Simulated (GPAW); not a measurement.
## CrBr2: which magnetic order is lowest

A self-consistent run ends on one state, which hangs on the start. Several orders of CrBr2 are started in GPAW and their energies compared.

Method: PBE with U = 3.5 eV on Cr d; plane waves with GPAW's PAW setups, scalar-relativistic, in GPAW 26.7.0.

### Step 1. Starting point

It takes space group C2/m (No. 12, monoclinic). Conventional cell: a = 7.489 Å, b = 3.662 Å, c = 6.507 Å, α = 90.00°, β = 96.41°, γ = 90.00°. Nearest to Cr lie 6 Br at 2.55 to 3.20 Å. Nearest to Br lie 3 Cr at 2.55 to 3.20 Å. Farther neighbours and most contacts between anions are not listed.

The cell comes from a database of computed structures and need not be the stable phase.

### Step 2. Order 1, typed as ferro +

The parallel start comes first: it fits the smallest cell, keeps the most symmetry and shows whether parallel moments form. A Hubbard U of customary size acts on the open shell; it was not fitted to this crystal.

order1.py

```python
import json
import numpy as np
from ase import Atoms
from ase.parallel import paropen, parprint
from gpaw import GPAW

atoms = Atoms(['Cr', 'Br', 'Br'],
    cell=[[3.744669, -1.831055, 0.0],
         [3.744669, 1.831055, 0.0],
         [-0.726847, 0.0, 6.465946]],
    scaled_positions=[[0.0, 0.0, 0.0],
         [0.645774, 0.645774, 0.233228],
         [0.354226, 0.354226, 0.766772]],
    pbc=True,
    magmoms=[3.0, 0.0, 0.0])
atoms.calc = GPAW(mode={'name': 'pw', 'ecut': 550},
    xc='PBE',
    kpts={'size': (10, 10, 6), 'gamma': True},
    occupations={'name': 'fermi-dirac', 'width': 0.05},
    convergence={'density': 1e-05, 'energy': 1e-05},
    maxiter=200,
    setups={'Cr': ':d,3.5'},
    txt='order1.txt')
e = atoms.get_potential_energy(force_consistent=True)
res = {'free_energy': e, 'energy_sigma0': atoms.get_potential_energy(), 'fermi_energy': atoms.calc.get_fermi_level()}
res['moments'] = atoms.get_magnetic_moments().tolist()
res['total'] = atoms.get_magnetic_moment()
parprint('site moments (muB):', np.round(res['moments'], 3))
parprint(f"total moment: {res['total']:.3f} muB")
parprint(f'free energy: {e:.6f} eV')
atoms.calc.write('order1.gpw')
with paropen('results.json', 'w') as f:
    json.dump(res, f)
```

Run with:

```console
$ OMP_NUM_THREADS=1 mpirun -n 4 gpaw python order1.py > order1.log
```

Numbers of over 12 decimals in the logs are rounded to 6 here.

Output:

```text
site moments (muB): [ 3.599 -0.026 -0.026]
total moment: 4.000 muB
free energy: -14.614942 eV

--- order1.txt ---
Input parameters:
  mode=PW(ecut=550),
  convergence={'density': 1e-05, 'energy': 1e-05},
  kpts=MonkhorstPack(size=(10, 10, 6), gamma=True),
  maxiter=200,
  occupations=Occupations(name='fermi-dirac', width=0.05),
  setups={'Cr': ':d,3.5'},
  xc=XC(name='PBE')

Diagonalizing LCAO Hamiltonian
Converting LCAO to pw mode

            Br

                  Br

       Cr

Atoms  # Å, Bohr magnetons
|   | symbol |        x |         y |        z |    initial magnetic moments |
|---|--------|----------|-----------|----------|-----------------------------|
| 0 |     Cr | 0.000000 |  0.000000 | 0.000000 | ( 0.0000,  0.0000,  3.0000) |
| 1 |     Br | 4.666899 | -0.000000 | 1.508040 | ( 0.0000,  0.0000,  0.0000) |
| 2 |     Br | 2.095592 | -0.000000 | 4.957906 | ( 0.0000,  0.0000,  0.0000) |

Unit cell  # Å
| periodic |         x |         y |        z |  lengths |    angles |
|----------|-----------|-----------|----------|----------|-----------|
|      yes |  3.744669 | -1.831055 | 0.000000 | 4.168370 | 95.759511 |
|      yes |  3.744669 |  1.831055 | 0.000000 | 4.168370 | 95.759511 |
|      yes | -0.726847 |  0.000000 | 6.465946 | 6.506671 | 52.115090 |

Number of symmetries: 4

BZ-sampling:
  Number of BZ points: 600
  Number of IBZ points: 172

  Monkhorst-Pack size: [10, 10, 6]
  Monkhorst-Pack shift: [0.05, 0.05, 0.083333]

K-points  # in reciprocal-cell coordinates
|     |                                coordinates |     weight |
|-----|--------------------------------------------|------------|
|   0 | (  0.00000000,   0.00000000,   0.00000000) | 0.00166667 |
|   1 | (  0.00000000,   0.00000000,   0.16666667) | 0.00333333 |
|   2 | (  0.00000000,   0.00000000,   0.33333333) | 0.00333333 |
|   3 | (  0.00000000,   0.00000000,   0.50000000) | 0.00166667 |
|   4 | (  0.10000000,  -0.10000000,   0.00000000) | 0.00333333 |
|   5 | (  0.10000000,  -0.10000000,   0.16666667) | 0.00666667 |
|   6 | (  0.10000000,  -0.10000000,   0.33333333) | 0.00666667 |
|   7 | (  0.10000000,  -0.10000000,   0.50000000) | 0.00333333 |
|   8 | (  0.10000000,   0.00000000,  -0.33333333) | 0.00666667 |
|   9 | (  0.10000000,   0.00000000,  -0.16666667) | 0.00666667 |
| ... |                                            |            |
| 171 | (  0.50000000,   0.50000000,   0.50000000) | 0.00166667 |

Plane wave coefficients: 2621
Cutoff: 550.0 eV

Spin-components: 2 (collinear spins)
Bands:           17
Projectors:      16
Spin-degeneracy: 1
Datatype:        complex128

Parallelization:
  kpt:    4
  domain: 1
  band:   1

Density:
  Valence electrons: 20.0
  Components: 2
  Grid points: [24 24 36]
  Charge: 0.0  # |e|

Potential:
  Grid points: [24 24 36]

species:
  Cr:
    name:    Chromium
    Z:       24.0
    valence: 6
    core:    18
    charge:  0.0  # [|e|]
    Hubbard: {U: 3.5,  # eV
              l: 2,
              scale: True}
    compensation charges:
      type: gauss
      rc: 0.35  # [Å]
      lmax: 2
    cutoffs:
      filter: 2.14  # [Å]
      core: 3.04  # [Å]
    projectors
    | kind |    occ | energy [eV] | rcut [Å] |
    |------|--------|-------------|----------|
    |   4s |  1.000 |      -4.007 |    1.164 |
    |   4p |  0.000 |      -0.989 |    1.217 |
    |   3d |  5.000 |      -2.913 |    1.111 |
    |    s |        |      23.205 |    1.164 |
    |    p |        |      26.223 |    1.217 |
    |    d |        |      24.299 |    1.111 |

    Using partial waves for Cr as LCAO basis

  Br:
    name:    Bromine
    Z:       35.0
    valence: 7
    core:    28
    charge:  0.0  # [|e|]
    compensation charges:
      type: gauss
      rc: 0.35  # [Å]
      lmax: 2
    cutoffs:
      filter: 1.98  # [Å]
      core: 2.38  # [Å]
    projectors
    | kind |    occ | energy [eV] | rcut [Å] |
    |------|--------|-------------|----------|
    |   4s |  2.000 |     -20.121 |    1.111 |
    |   4p |  5.000 |      -7.861 |    1.111 |
    |    s |        |       7.091 |    1.111 |
    |    p |        |      19.351 |    1.111 |
    |    d |        |       0.000 |    1.111 |

    Using partial waves for Br as LCAO basis

Reference energy: -170386.872908  # eV

eigensolver:
  PPCG
  Converge bands: occupied
  niter=2

density mixing:
  MSR1-Mixer
  Pratt-step length: 0.05
  Maximum mixing coefficient: 0.75
  Old densities: 10
  SVD Regularization: 0.005
  Good broyden scale: 1.0
  Trust region scale: 1.0
  Backstep threshold: 4.0
  History deletion threshold: 6.0
  Fourier metric: weight=20.0, sigma=0.015

occupation numbers:
  Fermi-Dirac:
    width: 0.0500  # eV

poisson solver:
  ecut: 4400.0  # eV

xc functional:
  name: PBE with 2 nearest neighbor stencil

convergence criteria:
- Maximum integral of absolute [dens]ity change: 1e-05 electrons / valence electron
- Maximum [total energy] change in last 3 cyles: 1e-05 eV / valence electron
- Maximum integral of absolute [eigenst]ate change: 4e-08 eV^2 / valence electron
maximum number of iterations: 200

SCF iterations
|iter     |      energy | eigst |  dens |  magmom |
|---------|-------------|-------|-------|---------|
|iter:   1|  -13.250726 | +0.04 |       |  +2.9824|
|iter:   2|  -13.026279 | -1.89 | -0.67 |  +3.0333|
|iter:   3|  -14.025068 | -1.93 | -0.72 |  +3.4995|
|iter:   4|  -14.583543 | -2.06 | -1.05 |  +3.9348|
|iter:   5|  -14.610135 | -3.04 | -1.79 |  +3.9984|
|iter:   6|  -14.613571 | -3.80 | -2.15 |  +3.9993|
|iter:   7|  -14.614858 | -3.87 | -2.39 |  +3.9998|
|iter:   8|  -14.614930 | -4.79 | -2.89 |  +4.0001|
|iter:   9|  -14.614940c| -5.45 | -3.31 |  +4.0003|
|iter:  10|  -14.614941c| -6.50 | -3.83 |  +4.0000|
|iter:  11|  -14.614942c| -7.10 | -4.30 |  +4.0000|
|iter:  12|  -14.614942c| -7.52c| -4.71 |  +4.0000|
|iter:  13|  -14.614942c| -7.73c| -4.74 |  +4.0000|
|iter:  14|  -14.614942c| -7.91c| -5.00c|  +4.0000|

Converged in 14 steps
Energy contributions relative to reference atoms: (reference = -170386.872908)

Energy contributions:
  Kinetic:          24.251824
  Coulomb:         -24.612796
  Zero:             -0.018870
  External:          0.000000
  Xc:              -14.235101
  Entropy:          -0.000000
  Spinorbit:         0.000000
  ----------------------------
  Free energy:     -14.614942
  Extrapolated:    -14.614942

dipole moment: (-15.970590, 0.000000, -15.270256)  # |e|*Ang

Total magnetic moment: (0.000000, 0.000000, 4.000007)

Local magnetic moments
|        x |        y |         z |
|----------|----------|-----------|
| 0.000000 | 0.000000 |  3.598527 |  # Cr   0
| 0.000000 | 0.000000 | -0.026076 |  # Br   1
| 0.000000 | 0.000000 | -0.026076 |  # Br   2

Fermi level: 2.547
Eigenvalues  # (at kpt = [0.000, 0.000, 0.000])
| band index |      eig [eV] | occ [0-1] |      eig [eV] | occ [0-1] |
|------------|---------------|-----------|---------------|-----------|
|          0 |       -12.953 |     1.000 |       -12.936 |     1.000 |
|        ... |               |           |               |           |
|          2 |        -2.935 |     1.000 |        -2.260 |     1.000 |
|          3 |        -1.650 |     1.000 |        -0.260 |     1.000 |
|          4 |        -0.847 |     1.000 |        -0.241 |     1.000 |
|          5 |        -0.738 |     1.000 |         0.486 |     1.000 |
|          6 |        -0.366 |     1.000 |         0.496 |     1.000 |
|          7 |        -0.060 |     1.000 |         0.582 |     1.000 |
|          8 |         0.495 |     1.000 |         5.320 |     0.000 |
|          9 |         0.502 |     1.000 |         5.954 |     0.000 |
|         10 |         0.592 |     1.000 |         6.710 |     0.000 |
|         11 |         1.410 |     1.000 |         7.043 |     0.000 |
|         12 |         4.638 |     0.000 |         7.173 |     0.000 |
|         13 |         5.327 |     0.000 |         7.231 |     0.000 |
|         14 |         6.650 |     0.000 |         7.654 |     0.000 |
|         15 |         9.293 |     0.000 |         9.924 |     0.000 |
|         16 |        11.431 |     0.000 |        12.301 |     0.000 |

Gap: 2.736 eV
Transition (v -> c):
  (s=0, k=3, n=11, [0.00, 0.00, 0.50]) -> (s=0, k=7, n=12, [0.10, -0.10, 0.50])
Direct/indirect transitions are different
Direct gap: 2.862 eV
Transition at: (s=0, k=7, n=11, [0.10, -0.10, 0.50])
```

Elapsed: 78 s, on 4 MPI ranks of Arm Neoverse V2, shared host; peak memory 1.1 GiB.

Spin moment in the augmentation sphere by atom:

```tsv
atom	spin moment in the augmentation sphere (μB)
Cr1	3.60
Br2	-0.03
Br3	-0.03
```

Read from the output:

```yaml
magnetization: 4.000 μB
final_state: ferromagnetic
```

After 14 cycles the largest moment stands at 3.60 μB.

(Continued in part 2 of 2.)

[Logs and program files are shortened in this print: banners, set-up blocks, solver, clock and traceback lines can be left out without a mark of their own.]

[Logs are printed without paths, hosts, clocks, repeated set-up lines and the standing remarks that a program may print on its own settings, such as how far it seeks lower states.]

[Hosts, paths, dates, database ids (printed as entryN), source tags and the programs' standing remarks are cut or masked in the printed files.]

[Where a cell is said to come from a database of computed structures, the database is the Materials Project.]
